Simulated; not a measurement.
# The hydrogen interstitial H_i (bond centre, by O) in SnO2 (P4_2/mnm) at charge +1

Wanted: the geometry of H_i (bond centre, by O) at charge +1 in SnO2 (P4_2/mnm), and the states that it brings. We take a cell of 72 host atoms with 1 H put in.

Main program and level: unnamed code; plane-wave PAW DFT, PBEsol; relaxation and single points of a defect supercell at fixed charge in a uniform background.

**1. Starting point**

The cell holds 73 atoms: 24 Sn, 48 O and 1 H. Cell: a = 9.537 Å, b = 9.538 Å, c = 9.634 Å, α = 90.0°, β = 90.0°, γ = 90.0°. It derives from SnO2 (space group P4_2/mnm). Nearest the centre at fractional (0.448, 0.545, 0.583): H73 at 0.00 Å, Sn68 at 1.04 Å, O28 at 1.04 Å, O47 at 2.12 Å, O18 at 2.27 Å, O69 at 2.35 Å, Sn62 at 2.50 Å, O34 at 2.50 Å. The cell carries charge +1.

Coordinates:

```xyz
73
Lattice="9.5366 0.0000 0.0000 0.0000 9.5379 0.0000 0.0000 0.0000 9.6341" Properties=species:S:1:pos:R:3 pbc="T T T"
Sn    2.3841    2.3845    1.6057
Sn    0.0000    0.0000    0.0000
O     1.4603    1.4609    0.0000
O     3.8444    0.9235    1.6057
O     0.9239    3.8454    1.6057
O     3.3080    3.3080    0.0000
Sn    2.3841    2.3845    4.8171
Sn    0.0000    0.0000    3.2114
O     1.4603    1.4609    3.2114
O     3.8444    0.9235    4.8171
O     0.9239    3.8454    4.8171
O     3.3080    3.3080    3.2114
Sn    2.3841    2.3845    8.0284
Sn    0.0000    0.0000    6.4228
O     1.4603    1.4609    6.4228
O     3.8444    0.9235    8.0284
O     0.9239    3.8454    8.0284
O     3.3080    3.3080    6.4228
Sn    2.3841    7.1534    1.6057
Sn    0.0000    4.7689    0.0000
O     1.4603    6.2299    0.0000
O     3.8444    5.6925    1.6057
O     0.9239    8.6143    1.6057
O     3.3080    8.0770    0.0000
Sn    2.3841    7.1534    4.8171
Sn    0.0000    4.7689    3.2114
O     1.4603    6.2299    3.2114
O     3.8444    5.6925    4.8171
O     0.9239    8.6143    4.8171
O     3.3080    8.0770    3.2114
Sn    2.3841    7.1534    8.0284
Sn    0.0000    4.7689    6.4228
O     1.4603    6.2299    6.4228
O     3.8444    5.6925    8.0284
O     0.9239    8.6143    8.0284
O     3.3080    8.0770    6.4228
Sn    7.1524    2.3845    1.6057
Sn    4.7683    0.0000    0.0000
O     6.2286    1.4609    0.0000
O     8.6127    0.9235    1.6057
O     5.6921    3.8454    1.6057
O     8.0763    3.3080    0.0000
Sn    7.1524    2.3845    4.8171
Sn    4.7683    0.0000    3.2114
O     6.2286    1.4609    3.2114
O     8.6127    0.9235    4.8171
O     5.6921    3.8454    4.8171
O     8.0763    3.3080    3.2114
Sn    7.1524    2.3845    8.0284
Sn    4.7683    0.0000    6.4228
O     6.2286    1.4609    6.4228
O     8.6127    0.9235    8.0284
O     5.6921    3.8454    8.0284
O     8.0763    3.3080    6.4228
Sn    7.1524    7.1534    1.6057
Sn    4.7683    4.7689    0.0000
O     6.2286    6.2299    0.0000
O     8.6127    5.6925    1.6057
O     5.6921    8.6143    1.6057
O     8.0763    8.0770    0.0000
Sn    7.1524    7.1534    4.8171
Sn    4.7683    4.7689    3.2114
O     6.2286    6.2299    3.2114
O     8.6127    5.6925    4.8171
O     5.6921    8.6143    4.8171
O     8.0763    8.0770    3.2114
Sn    7.1524    7.1534    8.0284
Sn    4.7683    4.7689    6.4228
O     6.2286    6.2299    6.4228
O     8.6127    5.6925    8.0284
O     5.6921    8.6143    8.0284
O     8.0763    8.0770    6.4228
H     4.2720    5.1957    5.6199
```

Known beforehand: the electronic dielectric constant, (4.60, 4.60, 4.91), and the static one, (13.48, 13.48, 10.41), from a response run on this crystal (DFPT, PBEsol) at that run's own cell.

The cell's shortest repeat is 9.5 Å.

**2. Relaxing the atoms, PBEsol**

Each atom starts 0.05 Å or so off its site in a random direction. Forces are taken at one point at (¼, ¼, ¼). The cell holds 1 electron fewer than the neutral one, with a uniform background that keeps it neutral on the whole.

The input, qp1.relax/input.yaml:

```yaml
crystal:
  lattice:
    - [4.76829321, 0.0, 0.0]
    - [0.0, 4.76893569, 0.0]
    - [0.0, 0.0, 3.21137958]
  atoms:
    - { symbol: Sn, position: [0.5, 0.5, 0.5] }
    - { symbol: Sn, position: [0.0, 0.0, 0.0] }
    - { symbol: O, position: [0.3062512, 0.30634092, 0.0] }
    - { symbol: O, position: [0.8062512, 0.19365908, 0.5] }
    - { symbol: O, position: [0.1937488, 0.80634092, 0.5] }
    - { symbol: O, position: [0.6937488, 0.69365908, 0.0] }
  supercell: [2, 2, 3]
  defects:
    - { interstitial: { symbol: H, position: [0.447964, 0.54474, 0.583333] } }
total_charge: 1
basis:
  ecutwfc: 420
  xc_grid: 2
hamiltonian:
  xc: pbesol
  pseudopotentials: { kind: paw, paw: { folder: soft_1 }, xc_functional: pbe }
kpoints:
  mp_grid: { grid: [1, 1, 1], shift: [0.25, 0.25, 0.25] }
scf:
  occupations: { method: fixed }
  max_iter: 80
output:
  forces: true
  charged_corrections: { epsilon: [4.6, 4.6, 4.91], static_epsilon: [13.48, 13.48, 10.41] }
relax:
  f_tol: 0.02
  max_steps: 80
  random_displacement: { amplitude: 0.05, seed: 6059 }
checkpoint:
  write: "../qp1.relax.run"
  compress: false
  write_wavefunctions: true
  write_every: 100000
```

Run with:

```sh
> dft run input.yaml --threads 4 --pin off --max-ram 15073MiB --backend cpu --events-out ev --progress --plain --runs-dir out
```

Numbers of over 12 decimals in the logs are rounded to 6 here.

Output:

```text
[... repeated set-up lines and file paths are left out, and long positions are rounded to six places ...]
Engine: dft, aarch64-unknown-linux-gnu
Pseudopotentials: kind: paw
Pseudopotential: Sn, paw, valence charge 14, recommended cutoff 420 eV (normal), soft_1/Sn.paw
Pseudopotential: O, paw, valence charge 6, recommended cutoff 420 eV (normal), soft_1/O.paw
Pseudopotential: H, paw, valence charge 1, recommended cutoff 420 eV (normal), soft_1/H.paw
Functional definition: PBEsol
  exchange = pbesol_x
  correlation = pbesol_c
Crystal: 73 atoms, lattice volume = 876.309 Å³
Basis set: ecut = 420 eV, 17113 PW (Γ), exchange–correlation on 128×128×144 points (8 copies of the dense FFT grid, shifted against one another)
Bands: 385, of which v1, the nominal top of the filled ones, is band 312 counted from 1 (311 counted from 0)
Symmetry: 1 space group operations
k-points: 1
Non-local potential: Sn, projectors of the file, l = 0: 2, l = 1: 2, l = 2: 2, l = 3: 1
Non-local potential: O, projectors of the file, l = 0: 2, l = 1: 2, l = 2: 1
Non-local potential: H, projectors of the file, l = 0: 2, l = 1: 1
PAW form: soft (Blöchl's): semilocal exchange-correlation on the pseudo side does not see the compensation charge
PAW frozen core: Sn, regenerated for the run's functional, and the local potential with it (the file was generated under x = pbe(κ = 0.804, μ = 0.219515), c = pbe(β = 0.066725))
PAW frozen core: O, regenerated for the run's functional, and the local potential with it (the file was generated under x = pbe(κ = 0.804, μ = 0.219515), c = pbe(β = 0.066725))
PAW one-centre angular grid: Sn, 590 points (default); XC on 64 Gauss nodes
PAW one-centre angular grid: O, 110 points (default); XC on 64 Gauss nodes
PAW one-centre angular grid: H, 110 points (default); XC on 64 Gauss nodes
Initial density: superposition of atomic densities (chi_scale 0.1, normalization cell, long waves kept (reshape's long-wave potential 0.08 eV rms))
Initial wavefunctions: pseudopotential atomic-orbital guess
Functional: x = pbesol(κ = 0.804, μ = 0.123457), c = pbesol(β = 0.046)
SCF iter   1: F=—  HF=-169741.747152 eV  |F-HF|=—  |Δ(HF+E_count)|=         —  Δρ=7.31e-2  dr2=3.49e1  ethr=3.10e-3  ⟨swp⟩=5.0  Hψ=1458  notcnv=0  defer=71
preconditioner: auto → Resta (q_TF=auto, 2.578 Å⁻¹)  ε∞=3.5  [insulator: Δε(μ)=2.133 eV  Ē_g=19.910 eV  n_scr=250 (ndim 8)  ℏωp=31.3 eV  f_vac=0.000  ε∞_Penn≈3.5]
SCF iter   2: F=—  HF=-169734.413598 eV  |F-HF|=—  |Δ(HF+E_count)|=    7.33e0  Δρ=3.64e-2  dr2=6.18e0  ethr=3.10e-3  ⟨swp⟩=3.0  Hψ=732  notcnv=0  defer=69
SCF iter   3: F=—  HF=-169733.395393 eV  |F-HF|=—  |Δ(HF+E_count)|=    1.02e0  Δρ=1.15e-2  dr2=1.10e0  ethr=9.90e-4  ⟨swp⟩=3.0  Hψ=632  notcnv=0  defer=71
SCF iter   4: F=—  HF=-169733.261095 eV  |F-HF|=—  |Δ(HF+E_count)|=   1.34e-1  Δρ=3.21e-3  dr2=6.98e-2  ethr=1.76e-4  ⟨swp⟩=3.0  Hψ=777  notcnv=0  defer=71
SCF iter   5: F=—  HF=-169733.276473 eV  |F-HF|=—  |Δ(HF+E_count)|=   1.54e-2  Δρ=1.59e-3  dr2=1.78e-2  ethr=1.12e-5  ⟨swp⟩=3.0  Hψ=777  notcnv=0  defer=71
SCF iter   6: F=—  HF=-169733.277998 eV  |F-HF|=—  |Δ(HF+E_count)|=   1.53e-3  Δρ=5.41e-4  dr2=1.99e-3  ethr=2.86e-6  ⟨swp⟩=3.0  Hψ=777  notcnv=0  defer=71
SCF iter   7: F=—  HF=-169733.280302 eV  |F-HF|=—  |Δ(HF+E_count)|=   2.30e-3  Δρ=2.71e-4  dr2=5.12e-4  ethr=3.19e-7  ⟨swp⟩=2.0  Hψ=608  notcnv=0  defer=70
SCF iter   8: F=—  HF=-169733.280266 eV  |F-HF|=—  |Δ(HF+E_count)|=   3.57e-5  Δρ=5.65e-5  dr2=2.31e-5  ethr=8.20e-8  ⟨swp⟩=3.0  Hψ=629  notcnv=0  defer=70
SCF iter   9: F=-169733.280282 eV  HF=-169733.280285 eV  |F-HF|=2.94e-6  |Δ(HF+E_count)|=   1.84e-5  Δρ=3.00e-5  dr2=6.76e-6  ethr=1.60e-9  ⟨swp⟩=5.0  Hψ=1325  notcnv=0
SCF 1 converged in 9 iterations: F = -169733.280282 eV  dr2 = 6.76e-6
  greatest PAW one-centre occupation: 0.997 electrons in one spin orbital (limit 2), on the Sn atom at site 30 (counted from 0), in its partial waves of l = 2
relax step   1: F+E_penalty+E_count = -169733.28028156 eV  Δ(F+E_penalty+E_count) = +0.000e0 eV  max|allowed force component| = 2.664e1 eV/Å  Δτ_max = 0.0000 Å  (9 SCF iters, dr2 threshold 1.00e-5 eV, accepted)
[... the SCF cycles and remarks between the steps are left out from here to the last step ...]
relax step   2: F+E_penalty+E_count = -169741.01961686 eV  Δ(F+E_penalty+E_count) = -7.739e0 eV  max|allowed force component| = 7.964e0 eV/Å  Δτ_max = 0.1637 Å  (7 SCF iters, dr2 threshold 1.00e-4 eV, accepted)
relax step   3: F+E_penalty+E_count = -169743.08851521 eV  Δ(F+E_penalty+E_count) = -2.069e0 eV  max|allowed force component| = 2.466e0 eV/Å  Δτ_max = 0.1875 Å  (7 SCF iters, dr2 threshold 1.00e-4 eV, accepted)
relax step   4: F+E_penalty+E_count = -169743.78444133 eV  Δ(F+E_penalty+E_count) = -6.959e-1 eV  max|allowed force component| = 1.437e0 eV/Å  Δτ_max = 0.1976 Å  (6 SCF iters, dr2 threshold 1.00e-4 eV, accepted)
relax step   5: F+E_penalty+E_count = -169744.10874777 eV  Δ(F+E_penalty+E_count) = -3.243e-1 eV  max|allowed force component| = 1.113e0 eV/Å  Δτ_max = 0.1950 Å  (5 SCF iters, dr2 threshold 1.00e-4 eV, accepted)
relax step   6: F+E_penalty+E_count = -169744.46727456 eV  Δ(F+E_penalty+E_count) = -3.585e-1 eV  max|allowed force component| = 1.139e0 eV/Å  Δτ_max = 0.1957 Å  (5 SCF iters, dr2 threshold 1.00e-4 eV, accepted)
relax step   7: F+E_penalty+E_count = -169744.80364238 eV  Δ(F+E_penalty+E_count) = -3.364e-1 eV  max|allowed force component| = 1.492e0 eV/Å  Δτ_max = 0.1952 Å  (6 SCF iters, dr2 threshold 1.00e-4 eV, accepted)
relax step   8: F+E_penalty+E_count = -169745.11957012 eV  Δ(F+E_penalty+E_count) = -3.159e-1 eV  max|allowed force component| = 1.355e0 eV/Å  Δτ_max = 0.2000 Å  (6 SCF iters, dr2 threshold 1.00e-4 eV, accepted)
relax step   9: F+E_penalty+E_count = -169745.34985721 eV  Δ(F+E_penalty+E_count) = -2.303e-1 eV  max|allowed force component| = 6.900e-1 eV/Å  Δτ_max = 0.2000 Å  (6 SCF iters, dr2 threshold 1.00e-4 eV, accepted)
relax step  10: F+E_penalty+E_count = -169745.45515828 eV  Δ(F+E_penalty+E_count) = -1.053e-1 eV  max|allowed force component| = 2.766e-1 eV/Å  Δτ_max = 0.2000 Å  (5 SCF iters, dr2 threshold 1.00e-4 eV, accepted)
relax step  11: F+E_penalty+E_count = -169745.48154523 eV  Δ(F+E_penalty+E_count) = -2.639e-2 eV  max|allowed force component| = 6.456e-2 eV/Å  Δτ_max = 0.1276 Å  (6 SCF iters, dr2 threshold 1.23e-5 eV, accepted)
SCF iter   1: F=—  HF=-169745.481612 eV  |F-HF|=—  |Δ(HF+E_count)|=         —  Δρ=6.30e-4  dr2=1.22e-3  ethr=1.31e-6  ⟨swp⟩=5.0  Hψ=856  notcnv=0  defer=71
SCF iter   2: F=—  HF=-169745.481435 eV  |F-HF|=—  |Δ(HF+E_count)|=   1.78e-4  Δρ=3.16e-4  dr2=3.19e-4  ethr=1.95e-7  ⟨swp⟩=2.0  Hψ=728  notcnv=0  defer=71
SCF iter   3: F=—  HF=-169745.481420 eV  |F-HF|=—  |Δ(HF+E_count)|=   1.51e-5  Δρ=9.82e-5  dr2=6.67e-5  ethr=5.11e-8  ⟨swp⟩=2.0  Hψ=628  notcnv=0  defer=69
SCF iter   4: F=—  HF=-169745.482328 eV  |F-HF|=—  |Δ(HF+E_count)|=   9.09e-4  Δρ=3.20e-5  dr2=8.27e-6  ethr=1.07e-8  ⟨swp⟩=2.0  Hψ=508  notcnv=0  defer=69
SCF iter   5: F=—  HF=-169745.482328 eV  |F-HF|=—  |Δ(HF+E_count)|=   3.17e-7  Δρ=1.05e-5  dr2=9.68e-7  ethr=1.32e-9  ⟨swp⟩=2.0  Hψ=497  notcnv=0  defer=69
SCF iter   6: F=—  HF=-169745.482328 eV  |F-HF|=—  |Δ(HF+E_count)|=   4.60e-8  Δρ=5.10e-6  dr2=1.94e-7  ethr=1.55e-10  ⟨swp⟩=2.0  Hψ=628  notcnv=0  defer=69
SCF iter   7: F=-169745.482328 eV  HF=-169745.482328 eV  |F-HF|=4.57e-9  |Δ(HF+E_count)|=   3.05e-8  Δρ=1.57e-6  dr2=1.88e-8  ethr=1.60e-11  ⟨swp⟩=5.0  Hψ=1175  notcnv=0
SCF 12 converged in 7 iterations: F = -169745.482328 eV  dr2 = 1.88e-8
relax step  12: F+E_penalty+E_count = -169745.48232802 eV  Δ(F+E_penalty+E_count) = -7.828e-4 eV  max|allowed force component| = 1.860e-2 eV/Å  Δτ_max = 0.0129 Å  (7 SCF iters, accepted)
NSCF: frozen V_eff on 1 k-points
the band table was solved once a step of the walk had ended and its energy, with any forces and stress, was formed, with the checks that follow a solve (1674 applications of the Hamiltonian). They found nothing against the state; [...]
SCF converged after 7 iterations
Free energy (F): -169745.482328 eV
Harris-Foulkes:  -169745.482328 eV  (|F-HF|=4.57e-9)
Internal energy: -169745.482328 eV  (E = F + TS)
E sigma→0 (E₀):  -169745.482328 eV
Fermi energy:    8.970829 eV
--- Per-component energies (eV) ---
  E_band       = -1601.165844
  E_kinetic    = 12182.853489
  E_local      = -38341.851977  (includes V_loc(G=0)·N_el)
  E_nonlocal   = 6069.599912
  E_hartree    = 17372.968665
  E_xc         = -6361.447966
  E_vxc        = -6262.373920  (∫ρ·V_xc dr)
  E_paw        = -110750.842285  (= ΣΔE_a)
  E_vpaw       = -9995.382434  (= ΣTr[D̂ρ^β])
  E_aug_tail   = 0.045788  (compensation charges beyond the density's cutoff)
  E_ewald      = -49925.337922
  E_core_change = 8.529969  (= ΣΔE_core)
  E_smearing   = -0.000000  (= −TS)
  E_closure    = 0.000000  (closes the sum)
  E_deformation_potential = 17.554734  (in the stress; not in F)
  Σ components = -169745.482328   (vs F -169745.482328, Δ=0.00e0)
--- Forces (eV/Å), atoms counted from 1 ---
  atom   1  Sn    -0.00973488     0.01246949     0.00084331
  atom   2  Sn     0.00668082    -0.00660696     0.00017440
  [... 15 atoms left out ...]
  atom  18  O      0.00155275    -0.00515181     0.00545264
  [... 6 atoms left out ...]
  atom  25  Sn    -0.01384853    -0.01747032    -0.00112412
  [... 2 atoms left out ...]
  atom  28  O      0.01859840     0.00046552     0.00055588
  [... 4 atoms left out ...]
  atom  33  O      0.00129727     0.00090678     0.00432871
  atom  34  O      0.00573082    -0.00562468    -0.00066775
  [... 12 atoms left out ...]
  atom  47  O      0.00337817    -0.00048962    -0.00322706
  [... 14 atoms left out ...]
  atom  62  Sn    -0.01619447     0.01086525     0.01107700
  [... 5 atoms left out ...]
  atom  68  Sn    -0.01344986     0.00905696    -0.00720466
  atom  69  O     -0.00049392     0.00108840    -0.00099752
  [... 3 atoms left out ...]
  atom  73  H     -0.00895065    -0.00104536    -0.00249386
  max |Σ_I F_I| component: 4.64e-5 eV/Å
--- Charged-cell corrections in eV (Makov–Payne, q = +1.000 e, ε = [13.480, 13.480, 10.410]) ---
  F (periodic)     = -169745.482328  (uncorrected; the corrections below are reported, never added to it)
  E_corr1          = +0.171457  (monopole, q²α_M/2ε̄L, of the cell on which ε is isotropic)
  F Makov-Payne    = -169745.310871  (F + E_corr1; no measured alignment; for a localised charge, not one spread in a band: unchecked)
  no potential alignment in this run, which stands beside a crystal: run the host's input off dft write-host-input, and read the two finished runs by dft place-levels (neither reads a slab, a wire or a sheet, whose cell leaves a vacuum)
--- Band table (eV) ---
  k-point 0: bands = ["-11.9792", "-11.8326", "-11.7182", "-11.7014", [... 377 left out ...] "19.8872", "19.9136", "19.9465", "19.9903"]
--- Relaxed structure (12 steps of the walk, 12 accepted, 0 SCFs on fresh bases) ---
  F+E_penalty+E_count = -169745.48232802 eV   max|allowed force component| = 1.860e-2 eV/Å
  atoms:
    - { symbol: Sn, position: [0.252514, 0.250412, 0.167222] }
    - { symbol: Sn, position: [0.004508, -0.001922, 0.000859] }
    [... 15 atoms left out ...]
    - { symbol: O, position: [0.352065, 0.344756, 0.665879] }
    [... 6 atoms left out ...]
    - { symbol: Sn, position: [0.245420, 0.765490, 0.500836] }
    [... 2 atoms left out ...]
    - { symbol: O, position: [0.380926, 0.580177, 0.500826] }
    [... 4 atoms left out ...]
    - { symbol: O, position: [0.154330, 0.658665, 0.665375] }
    - { symbol: O, position: [0.404512, 0.594422, 0.832305] }
    [... 12 atoms left out ...]
    - { symbol: O, position: [0.600348, 0.408011, 0.500858] }
    [... 14 atoms left out ...]
    - { symbol: Sn, position: [0.508079, 0.493807, 0.328551] }
    [... 5 atoms left out ...]
    - { symbol: Sn, position: [0.508118, 0.493899, 0.673124] }
    - { symbol: O, position: [0.649794, 0.655135, 0.665605] }
    [... 3 atoms left out ...]
    - { symbol: H, position: [0.297772, 0.515081, 0.501086] }
```

Elapsed: 2.9 min, on 4 threads of Arm Neoverse V2, shared host; peak memory 2.1 GiB.

The steps of the relaxation:

| step | energy less that of the first step (eV) | largest force component (eV/Å) |
| --- | --- | --- |
| 1 | 0.0000 | 26.6441 |
| 2 | -7.7393 | 7.9644 |
| 3 | -9.8082 | 2.4660 |
| 4 | -10.5042 | 1.4366 |
| 5 | -10.8285 | 1.1131 |
| 6 | -11.1870 | 1.1385 |
| 7 | -11.5234 | 1.4924 |
| 8 | -11.8393 | 1.3551 |
| 9 | -12.0696 | 0.6900 |
| 10 | -12.1749 | 0.2766 |
| 11 | -12.2013 | 0.0646 |
| 12 | -12.2020 | 0.0186 |

The atoms that moved most (Å, from the sites as typed, ahead of the random displacement, the mean shift of all atoms taken out):

```
atom      dx      dy      dz  length
 H73  -1.438  -0.285  -0.790   1.665
 O28  -0.217  -0.161   0.011   0.270
 O11   0.172   0.111   0.011   0.205
Sn25  -0.049   0.146   0.011   0.154
Sn68   0.072  -0.060   0.065   0.114
Sn62   0.072  -0.061  -0.043   0.104
 O29  -0.010   0.086   0.011   0.088
 O53   0.056   0.001   0.047   0.073
```

The largest force component ends at 0.0186 eV/Å, within the tolerance of 0.02 eV/Å. The energy fell by 12.20 eV, counted from the randomly displaced start.

Neighbours of H73 at the end:

```csv
atom,distance (Å)
O28,1.007
O11,1.983
O18,2.330
O12,2.334
Sn25,2.440
O33,2.500
O27,2.504
Sn68,2.610
Sn62,2.613
Sn7,2.633
```

(Continued in part 2 of 2.)

[Logs are printed without paths, hosts, clocks, repeated set-up lines and the standing remarks that a program may print on its own settings, such as how far it seeks lower states.]

[Hosts, paths, dates, database ids (printed as entryN), source tags and the programs' standing remarks are cut or masked in the printed files.]

[A defect's name tells the site on which it was built; relaxed atoms can leave that site.]

[For some hosts the program warned that the k-mesh of the response run may be too coarse for force constants and the static dielectric constant; such warnings are not shown here.]
